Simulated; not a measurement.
# SrO (Fm-3m): Lu_Sr, q = 0

Wanted: the geometry of Lu_Sr at charge 0 in SrO (Fm-3m), and the states that it brings. We take a cell of 54 host atoms with 1 Sr taken out and 1 Lu put in.

Method: plane-wave PAW DFT, r2SCAN; relaxation and single points of a defect supercell.

## 1. Set-up

The cell holds 54 atoms: 26 Sr, 27 O and 1 Lu. Cell: a = 10.947 Å, b = 10.947 Å, c = 10.947 Å, α = 60.0°, β = 60.0°, γ = 60.0°. It derives from SrO (space group Fm-3m). Nearest the centre at fractional (0.500, 0.500, 0.500): Lu27 at 0.00 Å, O30 at 2.58 Å, O36 at 2.58 Å, O52 at 2.58 Å, O48 at 2.58 Å, O46 at 2.58 Å, O34 at 2.58 Å, Sr11 at 3.65 Å.

Coordinates:

```xyz
54
Lattice="0.0000 7.7404 7.7404 7.7404 0.0000 7.7404 7.7404 7.7404 0.0000" Properties=species:S:1:pos:R:3 pbc="T T T"
Sr    2.5801    2.5801    2.5801
O     0.0000    0.0000    0.0000
Sr    5.1603    5.1603    2.5801
O     2.5801    2.5801    0.0000
Sr    7.7404    7.7404    2.5801
O     5.1603    5.1603    0.0000
Sr    5.1603    2.5801    5.1603
O     2.5801    0.0000    2.5801
Sr    7.7404    5.1603    5.1603
O     5.1603    2.5801    2.5801
Sr   10.3205    7.7404    5.1603
O     7.7404    5.1603    2.5801
Sr    7.7404    2.5801    7.7404
O     5.1603    0.0000    5.1603
Sr   10.3205    5.1603    7.7404
O     7.7404    2.5801    5.1603
Sr   12.9007    7.7404    7.7404
O    10.3205    5.1603    5.1603
Sr    2.5801    5.1603    5.1603
O     0.0000    2.5801    2.5801
Sr    5.1603    7.7404    5.1603
O     2.5801    5.1603    2.5801
Sr    7.7404   10.3205    5.1603
O     5.1603    7.7404    2.5801
Sr    5.1603    5.1603    7.7404
O     2.5801    2.5801    5.1603
Lu    7.7404    7.7404    7.7404
O     5.1603    5.1603    5.1603
Sr   10.3205   10.3205    7.7404
O     7.7404    7.7404    5.1603
Sr    7.7404    5.1603   10.3205
O     5.1603    2.5801    7.7404
Sr   10.3205    7.7404   10.3205
O     7.7404    5.1603    7.7404
Sr   12.9007   10.3205   10.3205
O    10.3205    7.7404    7.7404
Sr    2.5801    7.7404    7.7404
O     0.0000    5.1603    5.1603
Sr    5.1603   10.3205    7.7404
O     2.5801    7.7404    5.1603
Sr    7.7404   12.9007    7.7404
O     5.1603   10.3205    5.1603
Sr    5.1603    7.7404   10.3205
O     2.5801    5.1603    7.7404
Sr    7.7404   10.3205   10.3205
O     5.1603    7.7404    7.7404
Sr   10.3205   12.9007   10.3205
O     7.7404   10.3205    7.7404
Sr    7.7404    7.7404   12.9007
O     5.1603    5.1603   10.3205
Sr   10.3205   10.3205   12.9007
O     7.7404    7.7404   10.3205
Sr   12.9007   12.9007   12.9007
O    10.3205   10.3205   10.3205
```

The host's dielectric constants go in as inputs: 3.86 for the electrons alone, 21.43 with the ions, computed on the host (DFPT, PBEsol, on the r2SCAN cell), and a cell off the functional's own equilibrium shifts the ionic part.

The cell's shortest repeat is 10.9 Å.

The run is spin-polarised, with the moment locked to 1 μB.

## 2. Geometry, r2SCAN

Random displacements of about 0.05 Å break the site symmetry at the start, so that the relaxation can reach a distorted minimum if there is one. Forces are taken at one point at (¼, ¼, ¼). The electron count is odd, so at least one spin is unpaired; this run locks the moment at 1 μB.

Input file q0_M1.relax/input.yaml:

```yaml
crystal:
  lattice:
    - [0.0, 2.58013597, 2.58013597]
    - [2.58013597, 0.0, 2.58013597]
    - [2.58013597, 2.58013597, 0.0]
  atoms:
    - { symbol: Sr, position: [0.5, 0.5, 0.5] }
    - { symbol: O, position: [0.0, 0.0, 0.0] }
  supercell: [3, 3, 3]
  defects: [{ substitution: { at: 26, symbol: Lu } }]
basis:
  ecutwfc: 500
  xc_grid: 2
hamiltonian:
  xc: r2scan
  pseudopotentials: { kind: paw, paw: { folder: soft_1 } }
kpoints:
  mp_grid: { grid: [1, 1, 1], shift: [0.25, 0.25, 0.25] }
magnetization:
  spin_polarized: true
  initial_magnetization: 1
  spin_locking: { lock_magnetization: hard }
scf:
  occupations: { method: fixed }
  max_iter: 100
output:
  forces: true
  charged_corrections: { epsilon: 3.86, static_epsilon: 21.43 }
relax:
  f_tol: 0.02
  max_steps: 80
  random_displacement: { amplitude: 0.05, seed: 5872 }
checkpoint:
  write: "../q0_M1.relax.run"
  compress: false
  write_wavefunctions: true
  write_every: 100000
```

Launch:

```bash
dft run input.yaml --threads 4 --pin off --max-ram 15073MiB --backend cpu --events-out ev --progress --plain --runs-dir out
```

Numbers of over 12 decimals in the logs are rounded to 6 here.

The log of the run:

```text
[... repeated set-up lines and file paths are left out, and long positions are rounded to six places ...]
Warning: This run holds its total moment fixed (magnetization.spin_locking.lock_magnetization: hard) and mixes its density by anderson or broyden (scf.mixing.algorithm, typed or taken by auto). [...]
Engine: dft, aarch64-unknown-linux-gnu
Pseudopotentials: kind: paw
Pseudopotential: Sr, paw, valence charge 10, recommended cutoff 500 eV (meta_gga), soft_1/Sr.paw
Pseudopotential: O, paw, valence charge 6, recommended cutoff 500 eV (meta_gga), soft_1/O.paw
Pseudopotential: Lu, paw, valence charge 25, recommended cutoff 500 eV (meta_gga), soft_1/Lu.paw
Functional definition: r2SCAN
  parameter k0 = 0.174
  parameter k1 = 0.065
  parameter a1 = 4.9479
  exchange = r2scan_x(k0 = k0, k1 = k1, a1 = a1)
  correlation = r2scan_c
Crystal: 54 atoms, lattice volume = 927.516 Å³
Basis set: ecut = 500 eV, 23505 PW (Γ), exchange–correlation on 160×160×160 points (8 copies of the dense FFT grid, shifted against one another)
Bands: 278, of which v1, the nominal top of the filled ones, is band 224 counted from 1 (223 counted from 0)
Symmetry: 1 space group operations
k-points: 1
Non-local potential: Sr, projectors of the file, l = 0: 3, l = 1: 2, l = 2: 2
Non-local potential: O, projectors of the file, l = 0: 2, l = 1: 2, l = 2: 1
Non-local potential: Lu, projectors of the file, l = 0: 3, l = 1: 2, l = 2: 2, l = 3: 3
PAW form: soft (Blöchl's): semilocal exchange-correlation on the pseudo side does not see the compensation charge
PAW frozen core: Sr, regenerated for the run's functional (the file was generated under x = pbe(κ = 0.804, μ = 0.219515), c = pbe(β = 0.066725))
PAW frozen core: O, regenerated for the run's functional (the file was generated under x = pbe(κ = 0.804, μ = 0.219515), c = pbe(β = 0.066725))
PAW frozen core: Lu, regenerated for the run's functional (the file was generated under x = pbe(κ = 0.804, μ = 0.219515), c = pbe(β = 0.066725))
PAW one-centre angular grid: Sr, 302 points (default); XC on 160 Gauss nodes
PAW one-centre angular grid: O, 302 points (default); XC on 160 Gauss nodes
PAW one-centre angular grid: Lu, 974 points (default); XC on 160 Gauss nodes
Initial density: superposition of atomic densities (chi_scale 0.1, normalization cell, long waves kept (reshape's long-wave potential 0.09 eV rms))
Starting moments: Σ|m| = 1 μB on 54 of 54 sites
Initial wavefunctions: pseudopotential atomic-orbital guess
Functional: x = r2scan, c = r2scan; τ floored in thin density (d = 2e-4 eV/Å³)
SCF iter   1: F=—  HF=-122619.732148 eV  |F-HF|=—  |Δ(HF+E_count)|=         —  Δρ=3.97e-2 (↑3.97e-2 ↓3.91e-2)  dr2=4.56e1  dr2_τ=4.95e-1  dr2_m=1.64e-2  M=1.000 μB ∫|m|=1.010 μB  β_m=1.20  ethr=3.10e-3  ⟨swp⟩=8.0  Hψ=1936  notcnv=0  defer=104
preconditioner: auto → Resta (q_TF=auto, 2.416 Å⁻¹)  ε∞=3.4  [insulator: Δε(μ)=0.022 eV  Ē_g=15.469 eV  n_scr=228 (ndim 8)  ℏωp=24.0 eV  f_vac=0.000  ε∞_Penn≈3.4]
spin=Collinear: Resta preconditioning applied to the charge; magnetization (m = ρ↑ − ρ↓) channel mixes plain (no charge-response kernel on spin).
SCF iter   2: F=—  HF=-122616.153351 eV  |F-HF|=—  |Δ(HF+E_count)|=    3.58e0  Δρ=1.65e-2 (↑1.65e-2 ↓1.64e-2)  dr2=1.00e1  dr2_τ=1.91e-1  dr2_m=2.37e-3  M=1.000 μB ∫|m|=1.084 μB  β_m=1.20  ethr=3.10e-3  ⟨swp⟩=3.5  Hψ=1071  notcnv=0  defer=102  κ⁻¹=1.0e0(r=1)
SCF iter   3: F=—  HF=-122616.441265 eV  |F-HF|=—  |Δ(HF+E_count)|=   2.88e-1  Δρ=1.05e-2 (↑1.05e-2 ↓1.05e-2)  dr2=4.73e0  dr2_τ=3.85e-2  dr2_m=4.56e-4  M=1.000 μB ∫|m|=1.110 μB  β_m=1.20  ethr=2.24e-3  ⟨swp⟩=2.0  Hψ=535  notcnv=0  defer=104  κ⁻¹=3.4e-2(r=2)
SCF iter   4: F=—  HF=-122617.697599 eV  |F-HF|=—  |Δ(HF+E_count)|=    1.26e0  Δρ=3.78e-3 (↑3.77e-3 ↓3.78e-3)  dr2=6.19e-1  dr2_τ=5.55e-3  dr2_m=8.54e-4  M=1.000 μB ∫|m|=1.126 μB  β_m=1.20  ethr=1.06e-3  ⟨swp⟩=3.0  Hψ=987  notcnv=0  defer=105  κ⁻¹=8.1e-3(r=3)
SCF iter   5: F=—  HF=-122617.805070 eV  |F-HF|=—  |Δ(HF+E_count)|=   1.07e-1  Δρ=2.32e-3 (↑2.32e-3 ↓2.21e-3)  dr2=1.31e-1  dr2_τ=2.06e-3  dr2_m=6.48e-4  M=1.000 μB ∫|m|=1.135 μB  β_m=1.20  ethr=1.39e-4  ⟨swp⟩=4.0  Hψ=987  notcnv=0  defer=105  κ⁻¹=9.9e-4(r=4)
SCF iter   6: F=—  HF=-122617.848439 eV  |F-HF|=—  |Δ(HF+E_count)|=   4.34e-2  Δρ=1.44e-3 (↑1.44e-3 ↓1.25e-3)  dr2=5.87e-2  dr2_τ=5.91e-4  dr2_m=3.67e-4  M=1.000 μB ∫|m|=1.138 μB  β_m=1.20  ethr=2.92e-5  ⟨swp⟩=5.0  Hψ=994  notcnv=0  defer=105  κ⁻¹=3.1e-4(r=5)
SCF iter   7: F=—  HF=-122617.861567 eV  |F-HF|=—  |Δ(HF+E_count)|=   1.31e-2  Δρ=8.17e-4 (↑8.17e-4 ↓7.62e-4)  dr2=2.83e-2  dr2_τ=1.37e-4  dr2_m=6.29e-5  M=1.000 μB ∫|m|=1.127 μB  β_m=1.20  ethr=1.31e-5  ⟨swp⟩=6.0  Hψ=928  notcnv=0  defer=105  κ⁻¹=7.0e-5(r=6)
SCF iter   8: F=—  HF=-122617.862153 eV  |F-HF|=—  |Δ(HF+E_count)|=   5.86e-4  Δρ=3.68e-4 (↑3.39e-4 ↓3.68e-4)  dr2=5.03e-3  dr2_τ=5.24e-5  dr2_m=1.31e-4  M=1.000 μB ∫|m|=1.120 μB  β_m=1.20  ethr=6.33e-6  ⟨swp⟩=4.0  Hψ=922  notcnv=0  defer=105  κ⁻¹=4.0e-5(r=7)
SCF iter   9: F=—  HF=-122617.865192 eV  |F-HF|=—  |Δ(HF+E_count)|=   3.04e-3  Δρ=1.48e-4 (↑1.48e-4 ↓1.38e-4)  dr2=5.56e-4  dr2_τ=8.18e-6  dr2_m=2.04e-5  M=1.000 μB ∫|m|=1.123 μB  β_m=1.20  ethr=1.12e-6  ⟨swp⟩=3.0  Hψ=1012  notcnv=0  defer=105  κ⁻¹=2.2e-5(r=8)
SCF iter  10: F=—  HF=-122617.865273 eV  |F-HF|=—  |Δ(HF+E_count)|=   8.11e-5  Δρ=9.70e-5 (↑9.70e-5 ↓9.46e-5)  dr2=2.49e-4  dr2_τ=2.28e-6  dr2_m=1.71e-6  M=1.000 μB ∫|m|=1.124 μB  β_m=1.20  ethr=1.24e-7  ⟨swp⟩=2.5  Hψ=911  notcnv=0  defer=105  κ⁻¹=2.2e-5(r=8)
SCF iter  11: F=—  HF=-122617.865294 eV  |F-HF|=—  |Δ(HF+E_count)|=   2.09e-5  Δρ=4.23e-5 (↑3.90e-5 ↓4.23e-5)  dr2=4.52e-5  dr2_τ=5.26e-7  dr2_m=1.06e-6  M=1.000 μB ∫|m|=1.124 μB  β_m=1.20  ethr=5.56e-8  ⟨swp⟩=3.0  Hψ=864  notcnv=0  defer=105  κ⁻¹=7.7e-6(r=8)
SCF iter  12: F=—  HF=-122617.865304 eV  |F-HF|=—  |Δ(HF+E_count)|=   1.02e-5  Δρ=1.92e-5 (↑1.89e-5 ↓1.92e-5)  dr2=1.42e-5  dr2_τ=1.18e-7  dr2_m=6.80e-7  M=1.000 μB ∫|m|=1.124 μB  β_m=1.20  ethr=1.01e-8  ⟨swp⟩=2.5  Hψ=893  notcnv=0  defer=105  κ⁻¹=1.6e-5(r=8)
SCF iter  13: F=—  HF=-122617.865311 eV  |F-HF|=—  |Δ(HF+E_count)|=   6.76e-6  Δρ=1.10e-5 (↑1.10e-5 ↓9.78e-6)  dr2=2.97e-6  dr2_τ=4.96e-8  dr2_m=2.05e-7  M=1.000 μB ∫|m|=1.124 μB  β_m=1.20  ethr=2.24e-9  ⟨swp⟩=7.0  Hψ=1905  notcnv=0  κ⁻¹=4.2e-5(r=8)
SCF iter  14: F=—  HF=-122617.865311 eV  |F-HF|=—  |Δ(HF+E_count)|=   4.92e-7  Δρ=8.77e-6 (↑8.77e-6 ↓7.69e-6)  dr2=1.82e-6  dr2_τ=2.92e-8  dr2_m=5.44e-8  M=1.000 μB ∫|m|=1.123 μB  β_m=1.20  ethr=6.64e-10  ⟨swp⟩=5.0  Hψ=1440  notcnv=0  κ⁻¹=1.1e-5(r=8)
[...]
SCF iter   1: F=—  HF=-122619.578286 eV  |F-HF|=—  |Δ(HF+E_count)|=         —  Δρ=2.08e-4 (↑2.08e-4 ↓2.06e-4)  dr2=1.66e-3  dr2_τ=3.43e-3  dr2_m=2.87e-6  M=1.000 μB ∫|m|=1.161 μB  β_m=1.20  ethr=3.79e-6  ⟨swp⟩=6.0  Hψ=1276  notcnv=0  defer=105
SCF iter   2: F=—  HF=-122619.581301 eV  |F-HF|=—  |Δ(HF+E_count)|=   3.02e-3  Δρ=1.24e-4 (↑1.23e-4 ↓1.24e-4)  dr2=5.84e-4  dr2_τ=6.93e-6  dr2_m=2.28e-7  M=1.000 μB ∫|m|=1.161 μB  β_m=1.20  ethr=3.72e-7  ⟨swp⟩=2.0  Hψ=1047  notcnv=0  defer=105  κ⁻¹=1.0e0(r=1)
SCF iter   3: F=—  HF=-122619.581176 eV  |F-HF|=—  |Δ(HF+E_count)|=   1.25e-4  Δρ=7.08e-5 (↑7.04e-5 ↓7.08e-5)  dr2=1.71e-4  dr2_τ=1.72e-6  dr2_m=3.26e-8  M=1.000 μB ∫|m|=1.161 μB  β_m=1.20  ethr=1.31e-7  ⟨swp⟩=2.0  Hψ=739  notcnv=0  defer=103  κ⁻¹=3.5e-2(r=2)
SCF iter   4: F=—  HF=-122619.581155 eV  |F-HF|=—  |Δ(HF+E_count)|=   2.17e-5  Δρ=2.66e-5 (↑2.56e-5 ↓2.66e-5)  dr2=1.64e-5  dr2_τ=3.47e-7  dr2_m=2.92e-8  M=1.000 μB ∫|m|=1.161 μB  β_m=1.20  ethr=3.83e-8  ⟨swp⟩=3.0  Hψ=847  notcnv=0  defer=103  κ⁻¹=2.1e-3(r=3)
SCF iter   5: F=—  HF=-122619.582922 eV  |F-HF|=—  |Δ(HF+E_count)|=   1.77e-3  Δρ=1.40e-5 (↑1.40e-5 ↓1.37e-5)  dr2=4.88e-6  dr2_τ=7.24e-8  dr2_m=7.48e-9  M=1.000 μB ∫|m|=1.161 μB  β_m=1.20  ethr=3.67e-9  ⟨swp⟩=2.0  Hψ=598  notcnv=0  defer=93  κ⁻¹=3.5e-4(r=4)
SCF iter   6: F=—  HF=-122619.582923 eV  |F-HF|=—  |Δ(HF+E_count)|=   5.96e-7  Δρ=4.42e-6 (↑3.60e-6 ↓4.42e-6)  dr2=4.35e-7  dr2_τ=1.01e-8  dr2_m=1.02e-8  M=1.000 μB ∫|m|=1.161 μB  β_m=1.20  ethr=1.09e-9  ⟨swp⟩=2.0  Hψ=839  notcnv=0  defer=93  κ⁻¹=5.8e-5(r=5)
SCF iter   7: F=—  HF=-122619.582923 eV  |F-HF|=—  |Δ(HF+E_count)|=   5.43e-8  Δρ=2.36e-6 (↑2.36e-6 ↓2.34e-6)  dr2=1.23e-7  dr2_τ=2.41e-9  dr2_m=1.14e-9  M=1.000 μB ∫|m|=1.161 μB  β_m=1.20  ethr=2.24e-11  ⟨swp⟩=4.5  Hψ=1792  notcnv=0  κ⁻¹=8.9e-6(r=6)
SCF iter   8: F=—  HF=-122619.582923 eV  |F-HF|=—  |Δ(HF+E_count)|=   5.43e-8  Δρ=1.23e-6 (↑1.12e-6 ↓1.23e-6)  dr2=2.78e-8  dr2_τ=6.89e-10  dr2_m=5.99e-10  M=1.000 μB ∫|m|=1.161 μB  β_m=1.20  ethr=2.24e-11  ⟨swp⟩=3.5  Hψ=1459  notcnv=0  κ⁻¹=2.9e-6(r=7)
SCF iter   9: F=-122619.582923 eV  HF=-122619.582923 eV  |F-HF|=8.15e-10  |Δ(HF+E_count)|=   1.72e-9  Δρ=6.66e-7 (↑6.60e-7 ↓6.66e-7)  dr2=9.82e-9  dr2_τ=1.66e-10  dr2_m=9.50e-11  M=1.000 μB ∫|m|=1.161 μB  ethr=6.23e-12  ⟨swp⟩=3.5  Hψ=1392  notcnv=0
SCF 5 converged in 9 iterations: F = -122619.582923 eV  dr2 = 9.82e-9
relax step   5: F+E_penalty+E_count = -122619.58292281 eV  Δ(F+E_penalty+E_count) = -2.770e-3 eV  max|allowed force component| = 1.557e-2 eV/Å  Δτ_max = 0.0054 Å  (9 SCF iters, accepted)
NSCF: frozen V_eff on 1 k-points
the band table was solved once a step of the walk had ended and its energy, with any forces and stress, was formed, with the checks that follow a solve (2896 applications of the Hamiltonian). They found nothing against the state; [...]
iter 1 solved again at ethr=2.21e-12 eV; its pass at ethr=3.10e-3 eV (dr2=9.89e-9 eV) is discarded
SCF iter   1: F=—  HF=-122619.582923 eV  |F-HF|=—  |Δ(HF+E_count)|=         —  Δρ=6.64e-7 (↑6.59e-7 ↓6.64e-7)  dr2=9.79e-9  dr2_τ=1.64e-10  dr2_m=9.42e-11  M=1.000 μB ∫|m|=1.161 μB  β_m=1.20  ethr=2.21e-12  ⟨swp⟩=2.0  Hψ=1966  notcnv=0
SCF iter   2: F=-122619.582923 eV  HF=-122619.582923 eV  |F-HF|=1.31e-9  |Δ(HF+E_count)|=  6.11e-10  Δρ=4.91e-7 (↑4.64e-7 ↓4.91e-7)  dr2=5.09e-9  dr2_τ=8.83e-11  dr2_m=1.55e-11  M=1.000 μB ∫|m|=1.161 μB  ethr=2.19e-12  ⟨swp⟩=2.0  Hψ=1011  notcnv=0
SCF 6 converged in 2 iterations: F = -122619.582923 eV  dr2 = 5.09e-9
NSCF: frozen V_eff on 1 k-points
the band table was solved once a step of the walk had ended and its energy, with any forces and stress, was formed, with the checks that follow a solve (1947 applications of the Hamiltonian). They found nothing against the state; [...]
SCF converged after 2 iterations
Stability not checked: this state was not tested for a lower state beside it, because the mixer in use, unlike msr1, does not test its closes by its own steps (another_mixer; see scf.mixing.algorithm and scf.lower_state_search)
Magnetization: 1.0000 μB (224.0000 up, 223.0000 down)
Absolute magnetization: 1.1551 μB (∫|ρ↑−ρ↓|, with the PAW one-centre terms)
Spin contamination: 0.0004 ħ² per cell (⟨S²⟩ above its minimum at these occupations)
Per-site moments (μB) at R_I (Å): [(0.00765813, 1.063355), (-0.0018143, 1.059516), (0.00839187, 1.063723), [... 51 left out ...]
Free energy (F): -122619.582923 eV
Harris-Foulkes:  -122619.582923 eV  (|F-HF|=1.31e-9)
Internal energy: -122619.582923 eV  (E = F + TS)
E sigma→0 (E₀):  -122619.582923 eV
Fermi energy:    11.781525 (↑ 11.781525, ↓ 7.566899) eV
--- Per-component energies (eV) ---
  E_band       = -1895.358084
  E_kinetic    = 11129.259787
  E_local      = -32637.643468  (includes V_loc(G=0)·N_el)
  E_nonlocal   = 8110.986484
  E_hartree    = 10335.049700
  E_xc         = -6466.377554
  E_vxc        = -7558.898282  (∫ρ·V_xc dr)
  E_paw        = -82373.787123  (= ΣΔE_a)
  E_vpaw       = -2043.149938  (= ΣTr[D̂ρ^β])
  E_aug_tail   = 0.007320  (compensation charges beyond the density's cutoff)
  E_vtau       = 433.980170  (kinetic-family band-sum trace: ∫τ·v_τ [+ j·A + Jᵃ·Aᵃ] dr)
  E_ewald      = -30713.091823
  E_core_change = -3.986247  (= ΣΔE_core)
  E_smearing   = -0.000000  (= −TS)
  E_closure    = 0.000000  (closes the sum)
  Σ components = -122619.582923   (vs F -122619.582923, Δ=0.00e0)
--- Forces (eV/Å), atoms counted from 1 ---
  atom   1  Sr    -0.00260928     0.00187355    -0.00312077
  atom   2  O     -0.00022986    -0.00465510     0.00738662
  [... 6 atoms left out ...]
  atom   9  Sr     0.00454557     0.00741713     0.00235840
  [... 1 atom left out ...]
  atom  11  Sr     0.00590137     0.00414470    -0.01268696
  [... 3 atoms left out ...]
  atom  15  Sr     0.00557394     0.00102939    -0.00239925
  [... 11 atoms left out ...]
  atom  27  Lu    -0.00645688     0.00740172     0.00011153
  [... 2 atoms left out ...]
  atom  30  O      0.00195090    -0.00502428     0.00274889
  [... 3 atoms left out ...]
  atom  34  O      0.00090022    -0.00400252    -0.00233509
  [... 1 atom left out ...]
  atom  36  O     -0.00073713    -0.00135871     0.00443137
  [... 9 atoms left out ...]
  atom  46  O     -0.00365254     0.00053452     0.00140032
  [... 1 atom left out ...]
  atom  48  O      0.00682157     0.00404639    -0.00294992
  [... 3 atoms left out ...]
  atom  52  O      0.00151689     0.00140540    -0.00198765
  [... 2 atoms left out ...]
  max |Σ_I F_I| component: 7.98e-4 eV/Å
--- Band table (eV) ---
  k-point 0 ↑: bands = ["-47.1057", "-25.8725", "-25.8244", "-25.8218", [... 270 left out ...] "15.5249", "15.5409", "15.6054", "15.9542"]
  k-point 0 ↓: bands = ["-47.0980", "-25.8586", "-25.8107", "-25.8080", [... 270 left out ...] "15.5570", "15.5688", "15.6290", "15.9951"]
--- Relaxed structure (5 steps of the walk, 5 accepted, 0 SCFs on fresh bases) ---
  F+E_penalty+E_count = -122619.58292281 eV   max|allowed force component| = 1.557e-2 eV/Å
  atoms:
    - { symbol: Sr, position: [0.167300, 0.167045, 0.166501] }
    - { symbol: O, position: [0.000283, -3.4418757147622954e-5, -0.000176] }
    [... 6 atoms left out ...]
    - { symbol: Sr, position: [0.167835, 0.501009, 0.499106] }
    [... 1 atom left out ...]
    - { symbol: Sr, position: [0.168295, 0.500139, 0.831754] }
    [... 3 atoms left out ...]
    - { symbol: Sr, position: [0.168167, 0.832229, 0.499595] }
    [... 11 atoms left out ...]
    - { symbol: Lu, position: [0.500279, 0.499997, 0.499805] }
    [... 2 atoms left out ...]
    - { symbol: O, position: [0.349420, 0.349850, 0.650211] }
    [... 3 atoms left out ...]
    - { symbol: O, position: [0.350444, 0.650275, 0.348982] }
    [... 1 atom left out ...]
    - { symbol: O, position: [0.349926, 0.649966, 0.650729] }
    [... 9 atoms left out ...]
    - { symbol: O, position: [0.650602, 0.349129, 0.349838] }
    [... 1 atom left out ...]
    - { symbol: O, position: [0.651333, 0.349663, 0.649600] }
    [... 3 atoms left out ...]
    - { symbol: O, position: [0.650317, 0.650946, 0.349406] }
    [... 2 atoms left out ...]
```

The job ended after 4.6 min (4 threads of Arm Neoverse V2, shared host; peak memory 4 GiB; 18 min of CPU time).

Relaxation path:

| step | energy less that of the first step (eV) | largest force component (eV/Å) |
| --- | --- | --- |
| 1 | 0.0000 | 1.3382 |
| 2 | -1.2414 | 0.7325 |
| 3 | -1.6969 | 0.1617 |
| 4 | -1.7148 | 0.0713 |
| 5 | -1.7176 | 0.0156 |

The atoms that moved most (Å, from the sites as typed, ahead of the random displacement, the mean shift of all atoms taken out):

| atom | dx | dy | dz | length |
| --- | --- | --- | --- | --- |
| O34 | -0.004 | 0.253 | 0.003 | 0.253 |
| O46 | 0.252 | 0.003 | -0.005 | 0.252 |
| O48 | -0.004 | -0.251 | 0.005 | 0.252 |
| O52 | 0.005 | -0.003 | -0.251 | 0.251 |
| O36 | -0.251 | 0.004 | -0.004 | 0.251 |
| O30 | 0.002 | -0.004 | 0.249 | 0.250 |
| O20 | 0.004 | -0.006 | -0.017 | 0.018 |
| O38 | -0.004 | 0.017 | 0.005 | 0.018 |

The largest force component ends at 0.0156 eV/Å, within the tolerance of 0.02 eV/Å. The energy fell by 1.72 eV, counted from the randomly displaced start.

Neighbours of Lu27 at the end:

| atom | distance (Å) |
| --- | --- |
| O34 | 2.327 |
| O46 | 2.329 |
| O48 | 2.329 |
| O36 | 2.329 |
| O52 | 2.330 |
| O30 | 2.330 |
| Sr11 | 3.634 |
| Sr31 | 3.634 |
| Sr43 | 3.636 |
| Sr23 | 3.636 |
| Sr15 | 3.636 |
| Sr33 | 3.637 |
| Sr39 | 3.637 |
| Sr25 | 3.637 |
| Sr9 | 3.637 |
| Sr21 | 3.638 |

(Part 1 of 2 ends here.)

[Logs are printed without paths, hosts, clocks, repeated set-up lines and the standing remarks that a program may print on its own settings, such as how far it seeks lower states.]

[Hosts, paths, dates, database ids (printed as entryN), source tags and the programs' standing remarks are cut or masked in the printed files.]

[A defect's name tells the site on which it was built; relaxed atoms can leave that site.]

[For some hosts the program warned that the k-mesh of the response run may be too coarse for force constants and the static dielectric constant; such warnings are not shown here.]
